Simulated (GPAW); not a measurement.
# Local fields in the dielectric function of H6PbCNCl3 (Pm)

Aim: the dielectric function of H6PbCNCl3 (Pm), with and without local fields.

Method: LDA and many-body steps on it, plane waves, in GPAW 26.7.0.

**1. Starting point**

It takes space group Pm (No. 6, monoclinic). The conventional cell has a = 5.753 Å, b = 5.765 Å, c = 5.855 Å, α = 90.00°, β = 90.03°, γ = 90.00°. H has 1 C at 1.09 Å nearest. Nearest to H lie 1 N at 1.04 Å. Nearest to Pb lie 6 Cl at 2.88 to 2.99 Å. C has 3 H at 1.09 Å and 1 N at 1.49 Å nearest. Farther neighbours and most contacts between anions are not listed.

Coordinates:

```cif
data_structure
_symmetry_space_group_name_H-M 'P 1'
_symmetry_Int_Tables_number 1
_cell_length_a 5.7528
_cell_length_b 5.7647
_cell_length_c 5.8552
_cell_angle_alpha 90.000
_cell_angle_beta 90.025
_cell_angle_gamma 90.000
_cell_volume 194.18
loop_
_atom_site_label
_atom_site_type_symbol
_atom_site_fract_x
_atom_site_fract_y
_atom_site_fract_z
_atom_site_occupancy
H1 H 0.87948 0.50000 0.79042 1
H2 H 0.81325 0.34407 0.04739 1
H3 H 0.81325 0.65593 0.04739 1
H4 H 0.22966 0.35432 0.97854 1
H5 H 0.22966 0.64568 0.97854 1
H6 H 0.17096 0.50000 0.21641 1
Pb7 Pb 0.47399 0.00000 0.48387 1
C8 C 0.89427 0.50000 0.97685 1
N9 N 0.14493 0.50000 0.04073 1
Cl10 Cl 0.42789 0.00000 0.97556 1
Cl11 Cl 0.42919 0.50000 0.52004 1
Cl12 Cl 0.97183 0.00000 0.43966 1
```

The cell and positions are those that the Materials Project relaxed with its own functionals (PBE, PBE+U or r2SCAN), kept fixed. Spin-orbit coupling is left out unless a step names it.

**2. Empty states on the mesh, 4×4×4 mesh, 258 bands**

This step: GPAW 26.7.0; DFT, LDA, plane waves, PAW.

The sums over transitions need many empty states on a uniform mesh; this step solves for them.

run.py

```python
import json
import numpy as np
from gpaw.mpi import world
from gpaw import GPAW

calc = GPAW('gs.gpw').fixed_density(kpts={'size': (4, 4, 4), 'gamma': True},
    nbands=301,
    convergence={'bands': 258},
    txt='nscf.txt')
calc.write('full.gpw', mode='all')
res = {}
kpts = calc.get_ibz_k_points()
res['kpts'] = kpts
res['eigenvalues'] = [calc.get_eigenvalues(kpt=k) for k in range(len(kpts))]
res['n_electrons'] = calc.get_number_of_electrons()

if world.rank == 0:
    with open('result.json', 'w') as f:
        json.dump(res, f, default=lambda x: x.tolist())
```

The run is started by

```console
mpirun -n 4 gpaw python run.py
```

Numbers of over 12 decimals in the logs are rounded to 6 here.

What it wrote:

```text
Diagonalizing LCAO Hamiltonian
Converting LCAO to pw mode
convergence criteria:
- Maximum integral of absolute [eigenst]ate change: 4e-08 eV^2 / valence electron
maximum number of iterations: 100

SCF iterations
|iter     |     time |      energy | eigst |  dens |
|iter:   1|  |             | +4.32 |       |
|iter:   2|  |             | +3.11 |       |
|iter:   3|  |             | +2.00 |       |
[...]
|iter:  16|  |             | -7.00 |       |
|iter:  17|  |             | -7.37 |       |
|iter:  18|  |             | -7.62c|       |
SCF steps: 18
  __  _  _
 | _ |_)|_||  |
 |__||  | ||/\| - 26.7.0

Input parameters:
  mode=PW(ecut=600.0),
  convergence={'bands': 258},
  gpts=array([35, 35, 35]),
  kpts=MonkhorstPack(size=(4, 4, 4), gamma=True),
  maxiter=100,
  nbands=301,
  occupations=Occupations(name='fermi-dirac', width=0.001, fixmagmom=False),
  parallel={},
  xc=XC(name='LDA')
# Writing to full.gpw (mode='all')
  [... matrices ...]
```

Elapsed: 12 min, on 4 MPI ranks of Intel Xeon Platinum 8488C (Sapphire Rapids), shared host; peak memory 2.4 GiB.

Numbers from this step:

- gap: 2.333 eV
- k of the valence top: 0.5, 0.5, 0.5
- k of the conduction bottom: 0.5, 0.5, 0.5
- least direct gap: 2.333 eV
- k points computed: 30
- lowest point of the top converged band, above the valence top: 60.5244 eV

On this mesh the gap is 2.333 eV.

**3. RPA response**

The response function is computed on a frequency grid, with local fields up to the given cutoff.

This step: linear response, RPA, on LDA, plane waves, PAW.

run.py

```python
import json
import numpy as np
from gpaw.mpi import world
from gpaw.response.df import DielectricFunction

df = DielectricFunction('full.gpw',
    ecut=50,
    nbands=258,
    eta=0.2,
    frequencies={'type': 'nonlinear', 'domega0': 0.05, 'omega2': 10.0},
    intraband=False,
    txt='df.txt')
res = {'optical': {}, 'eels': []}
for d in 'xyz':
    y0, y = df.get_dielectric_function(direction=d, xc='RPA', filename=None)
    res['optical'][d] = [y0.real, y0.imag, y.real, y.imag]
res['w'] = df.get_frequencies()
for q_c in [[0.25, 0, 0], [0.5, 0, 0], [0.75, 0, 0], [1.25, 0, 0]]:
    res['eels'].append(df.get_eels_spectrum(q_c=q_c, xc='RPA', filename=None))

if world.rank == 0:
    with open('result.json', 'w') as f:
        json.dump(res, f, default=lambda x: x.tolist())
```

The run is started by

```console
mpirun -n 4 gpaw python run.py
```

What it wrote:

```text
Using integrator: PointIntegrator
NonLinearFrequencyDescriptor(from 0.000 to 81.024 eV, 373 points)
Nonperiodic BCs:  [False False False]
Using integrator: PointIntegrator
NonLinearFrequencyDescriptor(from 0.000 to 81.024 eV, 373 points)
Nonperiodic BCs:  [False False False]

Calculating chi0 body with:
    Ground state adapter containing:
    Number of spins: 1
    Number of kpoints: 64
    Number of irreducible kpoints: 30
    Number of completely occupied states: 25
    Number of partially occupied states: 25
    Occupied states memory: 16.355515 M / cpu

    Linear response parametrization:
    q_c: [0.0, 0.0, 0.0]
    Number of frequency points: 373
    Planewave cutoff: 50.0
    Number of bands: 258
    Number of planewaves: 171
    Broadening (eta): 0.2
    comm.size: 4
    kncomm.size: 4
    blockcomm.size: 1

    Memory estimate of potentially large arrays:
        chi0_wGG: 166.425980 M / cpu
Integrating chi0 body.

Symmetries of q_c:
    Direct symmetries (Uq -> q): 2
    Indirect symmetries (TUq -> q): 2
In total 4 allowed symmetries.

  [... matrices ...]
30 groups of equivalent kpoints. 53.125% reduction.

Integral kind: spectral function

Calculating chi0 optical extensions with:
    Ground state adapter containing:
    Number of spins: 1
    Number of kpoints: 64
    Number of irreducible kpoints: 30
    Number of completely occupied states: 25
    Number of partially occupied states: 25
    Occupied states memory: 16.355515 M / cpu

    Linear response parametrization:
    Number of frequency points: 373
    Planewave cutoff: 50.0
    Number of bands: 258
    Number of planewaves: 171
    Broadening (eta): 0.2
Integrating chi0 head and wings.

Symmetries of q_c:
    Direct symmetries (Uq -> q): 2
    Indirect symmetries (TUq -> q): 2
In total 4 allowed symmetries.

  [... matrices ...]
30 groups of equivalent kpoints. 53.125% reduction.

Integral kind: spectral function wings

Calculating chi0 body with:
    Ground state adapter containing:
    Number of spins: 1
    Number of kpoints: 64
    Number of irreducible kpoints: 30
    Number of completely occupied states: 25
    Number of partially occupied states: 25
    Occupied states memory: 16.355515 M / cpu

    Linear response parametrization:
    q_c: [0.25, 0.0, 0.0]
    Number of frequency points: 373
    Planewave cutoff: 50.0
    Number of bands: 258
    Number of planewaves: 159
    Broadening (eta): 0.2
    comm.size: 4
    kncomm.size: 4
    blockcomm.size: 1

    Memory estimate of potentially large arrays:
        chi0_wGG: 143.887527 M / cpu
Integrating chi0 body.

Symmetries of q_c:
    Direct symmetries (Uq -> q): 2
    Indirect symmetries (TUq -> q): 0
In total 2 allowed symmetries.

  [... matrices ...]
48 groups of equivalent kpoints. 25.0% reduction.

Integral kind: spectral function

[... 3 further calls ...]
```

It took 6.1 min on 4 MPI ranks; peak memory 3.8 GiB; 24 min of CPU time.

Numbers from this step:

```
ε at zero frequency           : 3.964
the same without local fields : 4.467
```

The static value is 3.96.

The ε₂ has structure finer than the step of the table below, so its rows give means over 2.5 eV, whole bins alone (the curve runs from 0 to 39.8 eV). Peaks (eV: height): xx, no local fields 3.40: 6.69, 12.60: 2.63; xx, local fields 3.40: 6.21, 9.80: 1.82; yy, no local fields 4.00: 4.46, 10.40: 2.87; yy, local fields 4.00: 4.21; zz, no local fields 4.40: 4.28, 10.20: 2.89.

RPA, broadening 0.2 eV. The ε₂ by photon energy; means over each step:

| photon energy (eV) | xx, no local fields | xx, local fields | yy, no local fields | yy, local fields | zz, no local fields | zz, local fields |
| --- | --- | --- | --- | --- | --- | --- |
| 2.5 | 2.65 | 2.40 | 1.68 | 1.48 | 1.52 | 1.34 |
| 5.0 | 2.47 | 2.34 | 2.89 | 2.70 | 2.75 | 2.54 |
| 7.5 | 1.89 | 1.35 | 2.21 | 1.64 | 1.99 | 1.48 |
| 10.0 | 2.44 | 1.65 | 2.62 | 1.76 | 2.51 | 1.60 |
| 12.5 | 2.14 | 1.56 | 1.79 | 1.45 | 1.98 | 1.46 |
| 15.0 | 1.46 | 0.978 | 1.39 | 0.875 | 1.48 | 0.996 |
| 17.5 | 0.935 | 0.850 | 0.940 | 0.771 | 0.924 | 0.804 |
| 20.0 | 0.572 | 0.670 | 0.591 | 0.659 | 0.593 | 0.664 |
| 22.5 | 0.309 | 0.505 | 0.350 | 0.473 | 0.355 | 0.502 |
| 25.0 | 0.190 | 0.343 | 0.218 | 0.376 | 0.216 | 0.380 |
| 27.5 | 0.139 | 0.317 | 0.147 | 0.324 | 0.149 | 0.329 |
| 30.0 | 0.111 | 0.221 | 0.114 | 0.218 | 0.111 | 0.222 |
| 32.5 | 0.0924 | 0.157 | 0.0962 | 0.164 | 0.0994 | 0.167 |
| 35.0 | 0.0836 | 0.116 | 0.0870 | 0.125 | 0.0882 | 0.129 |
| 37.5 | 0.0791 | 0.0893 | 0.0804 | 0.0981 | 0.0788 | 0.0977 |

The loss function has structure finer than the step of the table below, so its rows give means over 1 eV, whole bins alone (the curve runs from 0 to 39.8 eV). Peaks (eV: height): xx 6.0: 0.391, 19.2: 0.935, 21.8: 0.960; yy 14.0: 0.840, 22.0: 0.917; zz 19.2: 0.830, 22.0: 0.922.

Optical limit, local fields. Loss function against energy loss; means over each step:

```csv
energy loss (eV),xx,yy,zz
1,0.00463,0.00435,0.00432
2,0.0168,0.0202,0.0195
3,0.0762,0.0716,0.0742
4,0.255,0.162,0.159
5,0.357,0.306,0.312
6,0.363,0.333,0.329
7,0.345,0.300,0.331
8,0.258,0.291,0.301
9,0.301,0.334,0.313
10,0.358,0.361,0.330
11,0.425,0.443,0.430
12,0.419,0.521,0.452
13,0.507,0.625,0.543
14,0.747,0.805,0.668
15,0.725,0.756,0.731
16,0.699,0.708,0.726
17,0.747,0.737,0.715
18,0.781,0.729,0.760
19,0.861,0.790,0.796
20,0.822,0.775,0.763
21,0.881,0.871,0.838
22,0.936,0.897,0.897
23,0.918,0.792,0.807
24,0.826,0.698,0.743
25,0.663,0.665,0.693
26,0.614,0.634,0.632
27,0.607,0.624,0.620
28,0.623,0.623,0.641
29,0.550,0.536,0.541
30,0.472,0.438,0.450
31,0.386,0.382,0.392
32,0.335,0.333,0.336
33,0.283,0.288,0.295
34,0.238,0.249,0.254
35,0.209,0.218,0.228
36,0.176,0.189,0.200
37,0.154,0.165,0.172
38,0.139,0.152,0.149
39,0.119,0.134,0.129
```

The -Im 1/eps(q) has structure finer than the step of the table below, so its rows give means over 2 eV, whole bins alone (the curve runs from 0 to 39.8 eV). Peaks (eV: height): q = 0.273 1/A 6.4: 0.417, 19.2: 0.903, 21.8: 0.921; q = 0.546 1/A 21.6: 0.915; q = 0.819 1/A 21.8: 0.844; q = 1.365 1/A 24.0: 0.674.

RPA, local fields; q along the first reciprocal vector. Table of -Im 1/eps(q) by energy loss; means over each step:

```csv
energy loss (eV),q = 0.273 1/A,q = 0.546 1/A,q = 0.819 1/A,q = 1.365 1/A
2,0.00794,0.00402,0.00304,0.00155
4,0.0771,0.0388,0.0311,0.0139
6,0.303,0.117,0.0804,0.0386
8,0.279,0.259,0.148,0.0667
10,0.336,0.281,0.219,0.118
12,0.417,0.369,0.310,0.161
14,0.667,0.585,0.446,0.241
16,0.661,0.593,0.427,0.221
18,0.760,0.708,0.629,0.304
20,0.824,0.812,0.739,0.408
22,0.875,0.866,0.819,0.524
24,0.764,0.769,0.785,0.639
26,0.600,0.618,0.642,0.625
28,0.586,0.582,0.596,0.623
30,0.454,0.457,0.468,0.529
32,0.322,0.327,0.344,0.417
34,0.233,0.247,0.267,0.343
36,0.180,0.195,0.215,0.275
38,0.150,0.162,0.180,0.230
```

**4. ALDA response**

This step: linear response, ALDA, on LDA, plane waves, PAW.

Edit run.py of step 3 so:

```diff
@@ -14,7 +14,7 @@
 for d in 'xyz':
-    y0, y = df.get_dielectric_function(direction=d, xc='RPA', filename=None)
+    y0, y = df.get_dielectric_function(direction=d, xc='ALDA', filename=None)
     res['optical'][d] = [y0.real, y0.imag, y.real, y.imag]
 res['w'] = df.get_frequencies()
-for q_c in [[0.25, 0, 0], [0.5, 0, 0], [0.75, 0, 0], [1.25, 0, 0]]:
-    res['eels'].append(df.get_eels_spectrum(q_c=q_c, xc='RPA', filename=None))
+for q_c in [[0.75, 0, 0]]:
+    res['eels'].append(df.get_eels_spectrum(q_c=q_c, xc='ALDA', filename=None))
```

The run is started by

```console
mpirun -n 4 gpaw python run.py
```

What it wrote:

```text
Using integrator: PointIntegrator
NonLinearFrequencyDescriptor(from 0.000 to 81.024 eV, 373 points)
Nonperiodic BCs:  [False False False]
Using integrator: PointIntegrator
NonLinearFrequencyDescriptor(from 0.000 to 81.024 eV, 373 points)
Nonperiodic BCs:  [False False False]

Calculating chi0 body with:
    Ground state adapter containing:
    Number of spins: 1
    Number of kpoints: 64
    Number of irreducible kpoints: 30
    Number of completely occupied states: 25
    Number of partially occupied states: 25
    Occupied states memory: 16.355515 M / cpu

    Linear response parametrization:
    q_c: [0.0, 0.0, 0.0]
    Number of frequency points: 373
    Planewave cutoff: 50.0
    Number of bands: 258
    Number of planewaves: 171
    Broadening (eta): 0.2
    comm.size: 4
    kncomm.size: 4
    blockcomm.size: 1

    Memory estimate of potentially large arrays:
        chi0_wGG: 166.425980 M / cpu
Integrating chi0 body.

Symmetries of q_c:
    Direct symmetries (Uq -> q): 2
    Indirect symmetries (TUq -> q): 2
In total 4 allowed symmetries.

  [... matrices ...]
30 groups of equivalent kpoints. 53.125% reduction.

Integral kind: spectral function

Calculating chi0 optical extensions with:
    Ground state adapter containing:
    Number of spins: 1
    Number of kpoints: 64
    Number of irreducible kpoints: 30
    Number of completely occupied states: 25
    Number of partially occupied states: 25
    Occupied states memory: 16.355515 M / cpu

    Linear response parametrization:
    Number of frequency points: 373
    Planewave cutoff: 50.0
    Number of bands: 258
    Number of planewaves: 171
    Broadening (eta): 0.2
Integrating chi0 head and wings.

Symmetries of q_c:
    Direct symmetries (Uq -> q): 2
    Indirect symmetries (TUq -> q): 2
[...]
In total: 0.999889 of the surface norm square could be covered on average

[...]
[... further lines of this kind ...]
[...]
(1,-1)  0.00000000  0.00000000  yes
      (2,-2)  0.00000000  0.00000000  yes
[... further lines of this kind ...]
[...]
Calculating ALDA kernel
Calculating f(G)
    Calculating PAW corrections

[...]
Calculating ALDA kernel
Calculating f(G)
    Calculating PAW corrections

[...]
[... matrices ...]

Calculating chi0 body with:
    Ground state adapter containing:
    Number of spins: 1
    Number of kpoints: 64
    Number of irreducible kpoints: 30
    Number of completely occupied states: 25
    Number of partially occupied states: 25
    Occupied states memory: 16.355515 M / cpu

    Linear response parametrization:
    q_c: [0.75, 0.0, 0.0]
    Number of frequency points: 373
    Planewave cutoff: 50.0
    Number of bands: 258
    Number of planewaves: 159
    Broadening (eta): 0.2
    comm.size: 4
    kncomm.size: 4
    blockcomm.size: 1

    Memory estimate of potentially large arrays:
        chi0_wGG: 143.887527 M / cpu
Integrating chi0 body.

Symmetries of q_c:
    Direct symmetries (Uq -> q): 2
    Indirect symmetries (TUq -> q): 0
In total 2 allowed symmetries.

  [... matrices ...]
48 groups of equivalent kpoints. 25.0% reduction.

Integral kind: spectral function

Calculating ALDA kernel
Calculating f(G)
    Calculating PAW corrections

[...]
RSHE of atom 2
      (l,m)   max weight  avg weight  included
      In total: 0.999889 of the surface norm square is covered on average
      In total: 0.999889 of the surface norm square could be covered on average

    RSHE of atom 3
      (l,m)   max weight  avg weight  included
      In total: 0.999731 of the surface norm square is covered on average
      In total: 0.999731 of the surface norm square could be covered on average

[... further lines of this kind ...]
[... further lines of this kind ...]
[... further lines of this kind ...]
[... further lines of this kind ...]
```

Elapsed: 3.2 min, on 4 MPI ranks; peak memory 3.8 GiB; 13 min of CPU time.

This step gave:

```yaml
eps_at_zero_frequency: 4.158
the_same_without_local_fields: 4.467
```

The static value is 4.16.

(Continued in part 2 of 2.)

[Paths, hosts, dates, memory and timing lines, banners, echoed tables and standing remarks are left out of the program output.]

[Logs are printed without paths, hosts, clocks, repeated set-up lines and the standing remarks that a program may print on its own settings, such as how far it seeks lower states.]

[Runs of the session that timed out or met a known fault of the program may be left out.]

[Hosts, paths, dates, database ids (printed as entryN), source tags and the programs' standing remarks are cut or masked in the printed files.]
